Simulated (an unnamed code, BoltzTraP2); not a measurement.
**AgCl: band edges, effective masses and transport**

Aim: where do the bands of AgCl have their extrema, how heavy are electrons and holes, and what Seebeck coefficient follows?

Calculated with the unnamed code; DFT PBEsol, scalar-relativistic, plane waves, PAW.

The database entry behind the starting cell lists a pressure of 8.6 GPa, so it need not match the best structure at ambient conditions.

**1. Starting point**

Symmetry: P2_1/m, No. 11, monoclinic system. Conventional cell: a = 3.530 Å, b = 4.011 Å, c = 5.243 Å, α = 90.00°, β = 100.69°, γ = 90.00°. Ag has 6 Cl at 2.55 to 2.80 Å nearest. Nearest to Cl lie 6 Ag at 2.55 to 2.80 Å. Farther neighbours and most contacts between anions are not listed.

**2. A first look on a coarse mesh**

A cheap first run: it tells metal from semiconductor and sets the mesh and the occupations of what follows.

The input, input.yaml:

```yaml
crystal:
  lattice:
    - [3.53, 0.0, 0.0]
    - [0.0, 4.011, 0.0]
    - [-0.972551, 0.0, 5.152009]
  atoms:
    - { symbol: Ag, position: [0.157, 0.25, 0.21] }
    - { symbol: Ag, position: [0.843, 0.75, 0.79] }
    - { symbol: Cl, position: [0.308, 0.25, 0.705] }
    - { symbol: Cl, position: [0.692, 0.75, 0.295] }
kpoints:
  mp_grid: { grid: [6, 4, 4] }
hamiltonian:
  xc: pbesol
scf:
  occupations: { method: gaussian, width: 0.05 }
output:
  forces: true
  stress: true
  eigenvalues: true
```

Launch:

```
dft run input.yaml --threads 2 --pin off --max-ram 5120MiB --backend cpu --events-out ev --progress --plain --runs-dir out
```

Numbers of over 12 decimals in the logs are rounded to 6 here.

Output:

```text
Engine: dft, x86_64-unknown-linux-gnu
Pseudopotentials: kind: paw
Pseudopotential: Ag, paw, valence charge 19, recommended cutoff 420 eV (normal), Ag.paw
Pseudopotential: Cl, paw, valence charge 7, recommended cutoff 420 eV (normal), Cl.paw
Functional definition: PBEsol
  exchange = pbesol_x
  correlation = pbesol_c
Crystal: 4 atoms, lattice volume = 72.946 Å³
Basis set: ecut = 420 eV, 1421 PW (Γ), exchange–correlation on 48×54×72 points (8 copies of the dense FFT grid, shifted against one another)
Bands: 32, of which v1, the nominal top of the filled ones, is band 26 counted from 1 (25 counted from 0)
Symmetry: 4 space group operations
Space group: P21/m (ITA 11), of the structure as read, at distance tolerance 4.2e-5 Å
k-points: 42 of 96
Non-local potential: Ag, projectors of the file, l = 0: 3, l = 1: 2, l = 2: 2, l = 3: 1
Non-local potential: Cl, projectors of the file, l = 0: 2, l = 1: 2, l = 2: 2
PAW form: soft (Blöchl's): semilocal exchange-correlation on the pseudo side does not see the compensation charge
PAW frozen core: Ag, regenerated for the run's functional, and the local potential with it (the file was generated under x = pbe(κ = 0.804, μ = 0.219515), c = pbe(β = 0.066725))
PAW frozen core: Cl, regenerated for the run's functional, and the local potential with it (the file was generated under x = pbe(κ = 0.804, μ = 0.219515), c = pbe(β = 0.066725))
PAW one-centre angular grid: Ag, 590 points (default); XC on 64 Gauss nodes
PAW one-centre angular grid: Cl, 110 points (default); XC on 64 Gauss nodes
Initial density: superposition of atomic densities (neutral atoms: chi_scale 0, normalization atom), corrected by the library's trained network
Initial wavefunctions: pseudopotential atomic-orbital guess
Functional: x = pbesol(κ = 0.804, μ = 0.123457), c = pbesol(β = 0.046)
SCF iter   1: F=—  HF=-17167.408348 eV  |F-HF|=—  |Δ(HF+E_count)|=         —  Δρ=8.61e-3  dr2=5.50e-2  ethr=1.77e-3  ⟨swp⟩=5.9  Hψ=5077  notcnv=0
preconditioner: auto → Resta (q_TF=auto, 2.579 Å⁻¹)  ε∞=7.0  [insulator: Δε(μ)=0.526 eV  Ē_g=10.686 eV  σ=0.050 eV  W_gap=1.00  n_scr=24 (ndim 8)  ℏωp=26.1 eV  f_vac=0.004  D(μ)=0.00/eV (n_scr^D=0)  ε∞_Penn≈7.0]
SCF iter   2: F=—  HF=-17167.394243 eV  |F-HF|=—  |Δ(HF+E_count)|=   1.41e-2  Δρ=2.97e-3  dr2=7.13e-3  ethr=1.06e-4  ⟨swp⟩=2.1  Hψ=2421  notcnv=0  defer=68
SCF iter   3: F=—  HF=-17167.392382 eV  |F-HF|=—  |Δ(HF+E_count)|=   1.86e-3  Δρ=9.75e-4  dr2=6.28e-4  ethr=1.37e-5  ⟨swp⟩=2.2  Hψ=1819  notcnv=0  defer=26
automatic band count: iteration 3 solves 31 bands in place of 32: the levels show a gap, and the empty bands left out lie too high to hold charge; the band table lists the bands solved (type scf.n_extra_bands for more)
SCF iter   4: F=—  HF=-17167.392358 eV  |F-HF|=—  |Δ(HF+E_count)|=   2.42e-5  Δρ=2.82e-4  dr2=3.85e-5  ethr=1.21e-6  ⟨swp⟩=2.7  Hψ=2115  notcnv=0  defer=26
SCF iter   5: F=—  HF=-17167.392349 eV  |F-HF|=—  |Δ(HF+E_count)|=   8.43e-6  Δρ=4.58e-5  dr2=1.38e-6  ethr=7.40e-8  ⟨swp⟩=2.8  Hψ=2088  notcnv=0  defer=26
SCF iter   6: F=-17167.392351 eV  HF=-17167.392351 eV  |F-HF|=2.24e-8  |Δ(HF+E_count)|=   1.32e-6  Δρ=9.23e-6  dr2=6.23e-8  ethr=1.92e-10  ⟨swp⟩=6.9  Hψ=5427  notcnv=0
SCF 1 converged in 6 iterations: F = -17167.392351 eV  dr2 = 6.23e-8
  greatest PAW one-centre occupation: 1.001 electrons in one spin orbital (limit 2), on the Ag atom at site 1 (counted from 0), in its partial waves of l = 0
SCF converged after 6 iterations
Free energy (F): -17167.392351 eV
Harris-Foulkes:  -17167.392351 eV  (|F-HF|=2.24e-8)
Internal energy: -17167.392351 eV  (E = F + TS)
E sigma→0 (E₀):  -17167.392351 eV
Fermi energy:    10.778640 eV
--- Per-component energies (eV) ---
  E_band       = -615.026626
  E_kinetic    = 1380.673672
  E_local      = -5970.244799  (includes V_loc(G=0)·N_el)
  E_nonlocal   = 230.512609
  E_hartree    = 2639.332887
  E_xc         = -577.246273
  E_vxc        = -708.815289  (∫ρ·V_xc dr)
  E_paw        = -8958.587669  (= ΣΔE_a)
  E_vpaw       = -825.831761  (= ΣTr[D̂ρ^β])
  E_aug_tail   = 0.000782  (compensation charges beyond the density's cutoff)
  E_ewald      = -5912.635902
  E_core_change = 0.802342  (= ΣΔE_core)
  E_smearing   = -0.000000  (= −TS)
  E_closure    = -0.000000  (closes the sum)
  Σ components = -17167.392351   (vs F -17167.392351, Δ=0.00e0)
--- Forces (eV/Å), atoms counted from 1 ---
  atom   1  Ag     0.01643404     0.00000000    -0.53434845
  atom   2  Ag    -0.01643404    -0.00000000     0.53434845
  atom   3  Cl     0.01750277    -0.00000000     0.83888303
  atom   4  Cl    -0.01750277     0.00000000    -0.83888303
  max |Σ_I F_I| component: 2.22e-16 eV/Å
--- Stress (GPa, compression-positive) ---
        4.856765       0.000000       0.222462
        0.000000       3.822176      -0.000000
        0.222462      -0.000000       5.494046
  P = ⅓ Tr σ = 4.7243 GPa (47.243 kbar)
--- Band table (eV; the first three rows and the last of 42) ---
  k-point 0: bands = [... 22 lower, 8.2861, 8.6621, 8.6968, 8.8140, 11.0828, 13.4603, 18.1625, 19.6131, ... 1 higher]
  k-point 1: bands = [... 22 lower, 8.5238, 8.6772, 8.9320, 9.1850, 12.1681, 13.9821, 18.1549, 18.5564, ... 1 higher]
  k-point 2: bands = [... 22 lower, 8.4338, 8.6980, 9.1378, 9.2727, 13.6746, 14.9616, 16.4325, 18.3744, ... 1 higher]
  k-point 41: bands = [... 22 lower, 8.6404, 8.6404, 9.2190, 9.2190, 14.4818, 14.4818, 17.9640, 17.9640, ... 1 higher]
```

The job ended after 1.8 s (2 threads of Intel Xeon Platinum 8375C at 2.90GHz (Ice Lake), shared host; peak memory 0.42 GiB; 3.4 s of CPU time).

A gap read on the k-mesh alone can miss the band edges.

This step gave:

```
free energy                         : -17167.3924 eV
pressure                            : 4.724 GPa
energy per atom                     : -4291.8481 eV
volume per atom                     : 18.24 Å³
VBM k                               : -0.5, 0, -0.5
CBM k                               : 0, 0, 0
gap on the ground-state mesh        : 0.6084 eV
direct gap on the ground-state mesh : 2.269 eV
```

Force by atom:

```
atom  x (eV/Å)  y (eV/Å)  z (eV/Å)   size
 Ag1     0.016     0.000    -0.534  0.535
 Ag2    -0.016     0.000     0.534  0.535
 Cl3     0.018     0.000     0.839  0.839
 Cl4    -0.018     0.000    -0.839  0.839
```

The cell starts compressed (4.7 GPa), and the mesh shows a gap of 0.61 eV.

**3. The cell as tabulated**

The cell keeps its given size, so that the results do not carry the functional's error in volume. The ions relax in it.

input.yaml, the sections that differ from step 2:

```yaml
kpoints:
  mp_grid: { grid: [8, 8, 6] }
scf:
  occupations: { method: gaussian, width: 0.02 }
output:
  forces: true
  stress: true
  eigenvalues: true
  populations: true
  write_density: true
  write_potential: true
  elf: true
  volumetric_format: npy
relax:
  adjacent_minimum: "off"
  f_tol: 0.001
  max_steps: 60
# crystal, hamiltonian: as in step 2
```

Output:

```text
Warning: output.stress: scf.convergence.dr2_threshold = 1e-9 eV (the default of a walk held to its f_tol) is looser than the 4e-10 eV advised for a printed stress (1e-10 eV for each atom of the cell: 4). What an SCF threshold leaves in a stress goes as its square root, and in the free energy as the threshold itself, and one threshold admits the most on a small cell: [figures from the program's tests cut] Every solve  [...]
[...]
Crystal: 4 atoms, lattice volume = 72.946 Å³
Basis set: ecut = 420 eV, 1421 PW (Γ), exchange–correlation on 48×54×72 points (8 copies of the dense FFT grid, shifted against one another)
Bands: 32, of which v1, the nominal top of the filled ones, is band 26 counted from 1 (25 counted from 0)
Symmetry: 4 space group operations
[...]
k-points: 130 of 384
[...]
SCF iter   1: F=—  HF=-17167.412067 eV  |F-HF|=—  |Δ(HF+E_count)|=         —  Δρ=8.66e-3  dr2=5.58e-2  ethr=1.77e-3  ⟨swp⟩=5.4  Hψ=15831  notcnv=0  defer=1
[...]
SCF iter   6: F=-17167.395848 eV  HF=-17167.395848 eV  |F-HF|=1.84e-8  |Δ(HF+E_count)|=   1.31e-6  Δρ=9.52e-6  dr2=6.68e-8  ethr=1.92e-10  ⟨swp⟩=12.0  Hψ=30246  notcnv=0
SCF 1 converged in 6 iterations: F = -17167.395848 eV  dr2 = 6.68e-8
[...]
relax step   1: F+E_penalty+E_count = -17167.39584768 eV  Δ(F+E_penalty+E_count) = +0.000e0 eV  max|allowed force component| = 8.418e-1 eV/Å  Δτ_max = 0.0000 Å  (6 SCF iters, dr2 threshold 1.00e-7 eV, accepted)
[...]
iter 1 solved again at ethr=1.36e-4 eV; its pass at ethr=3.10e-3 eV (dr2=7.07e-2 eV) is discarded
[...]
SCF iter   5: F=-17167.501186 eV  HF=-17167.501184 eV  |F-HF|=2.04e-6  |Δ(HF+E_count)|=   1.55e-5  Δρ=9.40e-5  dr2=6.38e-6  ethr=8.52e-8  ⟨swp⟩=14.3  Hψ=38062  notcnv=0
SCF 2 converged in 5 iterations: F = -17167.501186 eV  dr2 = 6.38e-6
relax step   2: F+E_penalty+E_count = -17167.50118596 eV  Δ(F+E_penalty+E_count) = -1.053e-1 eV  max|allowed force component| = 1.348e-1 eV/Å  Δτ_max = 0.1336 Å  (5 SCF iters, dr2 threshold 4.43e-5 eV, accepted)
SCF iter   1: F=—  HF=-17167.508734 eV  |F-HF|=—  |Δ(HF+E_count)|=         —  Δρ=2.22e-3  dr2=7.63e-3  ethr=5.15e-5  ⟨swp⟩=4.0  Hψ=10114  notcnv=0  defer=218
[...]
SCF iter   5: F=-17167.506484 eV  HF=-17167.506484 eV  |F-HF|=4.22e-7  |Δ(HF+E_count)|=   2.30e-6  Δρ=2.47e-5  dr2=8.82e-7  ethr=2.19e-9  ⟨swp⟩=11.9  Hψ=30793  notcnv=0
SCF 3 converged in 5 iterations: F = -17167.506484 eV  dr2 = 8.82e-7
relax step   3: F+E_penalty+E_count = -17167.50648386 eV  Δ(F+E_penalty+E_count) = -5.298e-3 eV  max|allowed force component| = 7.765e-2 eV/Å  Δτ_max = 0.0256 Å  (5 SCF iters, dr2 threshold 1.14e-6 eV, accepted)
[...]
relax step   4: F+E_penalty+E_count = -17167.50991619 eV  Δ(F+E_penalty+E_count) = -3.432e-3 eV  max|allowed force component| = 3.444e-3 eV/Å  Δτ_max = 0.0433 Å  (6 SCF iters, dr2 threshold 3.77e-7 eV, accepted)
[...]
relax step   5: F+E_penalty+E_count = -17167.50991625 eV  Δ(F+E_penalty+E_count) = -6.366e-8 eV  max|allowed force component| = 3.506e-3 eV/Å  Δτ_max = 0.0000 Å  (5 SCF iters, accepted)
SCF iter   1: F=—  HF=-17167.509946 eV  |F-HF|=—  |Δ(HF+E_count)|=         —  Δρ=2.67e-4  dr2=5.14e-5  ethr=2.96e-6  ⟨swp⟩=3.0  Hψ=9337  notcnv=0  defer=214
[...]
SCF iter   6: F=-17167.509928 eV  HF=-17167.509928 eV  |F-HF|=2.91e-11  |Δ(HF+E_count)|=  4.37e-11  Δρ=4.13e-7  dr2=1.86e-10  ethr=1.92e-12  ⟨swp⟩=6.0  Hψ=19292  notcnv=0
SCF 6 converged in 6 iterations: F = -17167.509928 eV  dr2 = 1.86e-10
relax step   6: F+E_penalty+E_count = -17167.50992777 eV  Δ(F+E_penalty+E_count) = -1.151e-5 eV  max|allowed force component| = 9.418e-4 eV/Å  Δτ_max = 0.0035 Å  (6 SCF iters, accepted)
SCF converged after 6 iterations
Free energy (F): -17167.509928 eV
[...]
Internal energy: -17167.509928 eV  (E = F + TS)
E sigma→0 (E₀):  -17167.509928 eV
Fermi energy:    10.848661 eV
[...]
--- Forces (eV/Å), atoms counted from 1 ---
  atom   1  Ag     0.00006823     0.00000000    -0.00010582
  atom   2  Ag    -0.00006823    -0.00000000     0.00010582
  atom   3  Cl    -0.00000410    -0.00000000    -0.00094184
  atom   4  Cl     0.00000410     0.00000000     0.00094184
  max |Σ_I F_I| component: 0.00e0 eV/Å
--- Stress (GPa, compression-positive) ---
        4.834599       0.000000      -0.256429
        0.000000       3.630933      -0.000000
       -0.256429      -0.000000       4.139561
  P = ⅓ Tr σ = 4.2017 GPa (42.017 kbar)
--- Band table (eV; the first three rows and the last of 130) ---
  k-point 0: bands = [... 22 lower, 8.5221, 8.7818, 8.8705, 8.8810, 11.1607, 13.2167, 18.3084, 19.3398, ... 2 higher]
  k-point 1: bands = [... 22 lower, 8.4949, 8.7805, 8.9484, 9.1079, 11.7000, 13.4685, 18.2982, 19.0162, ... 2 higher]
  k-point 2: bands = [... 22 lower, 8.4257, 8.6748, 9.0974, 9.1846, 12.8852, 14.1098, 17.7443, 18.5664, ... 2 higher]
  k-point 129: bands = [... 22 lower, 8.5759, 8.5759, 9.1830, 9.1830, 14.2617, 14.2617, 18.2129, 18.2129, ... 2 higher]
--- Relaxed structure (6 steps of the walk, 6 accepted, 0 SCFs on fresh bases) ---
  F+E_penalty+E_count = -17167.50992777 eV   max|allowed force component| = 9.418e-4 eV/Å
  atoms:
    - { symbol: Ag, position: [0.139322, 0.250000, 0.200160] }
    - { symbol: Ag, position: [0.860678, 0.750000, 0.799840] }
    - { symbol: Cl, position: [0.326715, 0.250000, 0.726184] }
    - { symbol: Cl, position: [0.673285, 0.750000, 0.273816] }
--- Löwdin populations: 4 sites ---
  site symbol       q [e]
     0     Ag     18.4375
     1     Ag     18.4375
     2     Cl      7.4478
     3     Cl      7.4478
  spilling = 0.004412 (of n_electrons = 52.000000)
```

It took 32 s on 2 threads; peak memory 0.56 GiB.

Relaxation path:

```
step  energy less that of the first step (eV)  largest force component (eV/Å)
   1                                   0.0000                          0.8418
   2                                  -0.1053                          0.1348
   3                                  -0.1106                          0.0776
   4                                  -0.1141                          0.0034
   5                                  -0.1141                          0.0035
   6                                  -0.1141                          0.0009
```

The run keeps the 4 symmetry operations that it works with, so distortions that break them were not tested.

The atoms that moved most (Å):

```
atom      dx     dy      dz  length
 Cl4  -0.045  0.000  -0.109   0.118
 Cl3   0.045  0.000   0.109   0.118
 Ag2   0.053  0.000   0.051   0.073
 Ag1  -0.053  0.000  -0.051   0.073
```

The relaxed structure:

```xyz
4
Lattice="3.5300 0.0000 0.0000 0.0000 4.0110 0.0000 -0.9726 0.0000 5.1520" Properties=species:S:1:pos:R:3 pbc="T T T"
Ag    0.2971    1.0027    1.0312
Ag    2.2603    3.0082    4.1208
Cl    0.4471    1.0027    3.7413
Cl    2.1104    3.0082    1.4107
```

This step gave:

- free energy: -17167.5099 eV
- pressure: 4.202 GPa
- energy per atom: -4291.8775 eV
- gap on the ground-state mesh: 0.6241 eV
- direct gap on the ground-state mesh: 2.280 eV

ELF in the ac plane at fractional y = 0.250, with atoms of Ag and Cl within 0.2 Å of it. It is the smooth field of the valence electrons, not physical close to the nuclei.

Ten even steps from '0' (0.02) to '9' (0.87), each cell a mean:
```
11124565310001
12468998741000
25799999862000
58998899973001
69985589973002
79974489972003
89997899851003
79999999730003
57999986410002
23455542100000
11111110000000
11221110000000
34443210000011
46665421000012
67876421000124
78986421000135
78876421000135
66664210000134
45532100000123
22211111100012
```
Columns run along a (3.5 Å), rows up along c (5.2 Å). Atoms in or near the plane, at fractional coordinates: Ag at (0.14, 0.20), Cl at (0.33, 0.73).

Valence density in the ac plane at fractional y = 0.250, with atoms of Ag and Cl within 0.2 Å of it. It is the smooth field of the valence electrons, not physical close to the nuclei.

Ten steps, logarithmic in the rise over the least value, from '0' (0 e/Å³) to '9' (19 e/Å³), each cell a mean:
```
11112211100001
11123332110000
11234443210000
12344444321000
23443344321000
23442244310001
23444443210000
12444442100000
12233321000000
01122110000000
01111100000000
12222110000000
34554210000001
57776421000013
78997521000124
89997521000136
89987420000136
78875310000135
56543110000123
33321110000012
```
Columns run along a (3.5 Å), rows up along c (5.2 Å). Atoms in or near the plane, at fractional coordinates: Ag at (0.14, 0.20), Cl at (0.33, 0.73).

Electrostatic potential energy in the ac plane at fractional y = 0.250, with atoms of Ag and Cl within 0.2 Å of it. With pseudopotentials it is smooth inside the atoms' cores, unlike the true potential.

Values in eV, 20 rows by 14 columns, each cell a mean:
```
 11  11  11  11  11  11  12  13  14  15  15  14  13  12
 13  13  11   9   6   4   5   9  12  14  15  14  14  14
 14  12   8  -3 -14 -18 -13   0   9  13  14  15  15  14
 13   8  -5 -26 -36 -37 -33 -15   3  11  14  15  15  14
 11   3 -18 -36 -38 -38 -38 -21   1  11  14  15  15  14
 11  -1 -24 -37 -38 -38 -37 -18   3  12  14  15  15  14
 11   1 -18 -34 -37 -36 -27  -5   9  13  15  15  15  14
 12   7  -6 -19 -24 -19  -8   7  12  14  15  15  15  15
 14  11   7   2   0   3   8  12  14  15  15  15  15  15
 14  13  12  11  11  12  13  14  15  15  15  15  15  15
 14  13  12  11  12  12  14  15  15  15  15  15  15  15
 11   8   6   5   7  10  12  14  15  15  15  15  14  13
  2  -5  -9  -9  -4   4  10  13  14  15  15  14  13  10
-10 -18 -21 -20 -14  -4   6  12  14  14  14  13  10   2
-20 -27 -30 -28 -20 -10   4  12  14  14  14  11   5  -8
-25 -31 -32 -30 -21 -10   4  12  14  14  13  10   1 -13
-25 -30 -31 -27 -18  -6   7  12  14  14  13   9   0 -14
-19 -23 -23 -18  -9   3  10  13  14  14  13  10   3  -9
 -9 -12 -12  -6   3   9  13  14  15  15  14  12   7  -1
  3   1   3   6  10  12  13  14  15  15  14  13  11   8
```
Columns run along a (3.5 Å; values clipped at the 3rd and 97th percentile), rows up along c (5.2 Å). Atoms in or near the plane, at fractional coordinates: Ag at (0.14, 0.20), Cl at (0.33, 0.73).

[end of part 1 of 4]

[Launcher and loader lines and one remark on files are left out of these logs.]

[Logs are printed without paths, hosts, clocks, repeated set-up lines and the standing remarks that a program may print on its own settings, such as how far it seeks lower states.]

[Hosts, paths, dates, database ids (printed as entryN), source tags and the programs' standing remarks are cut or masked in the printed files.]
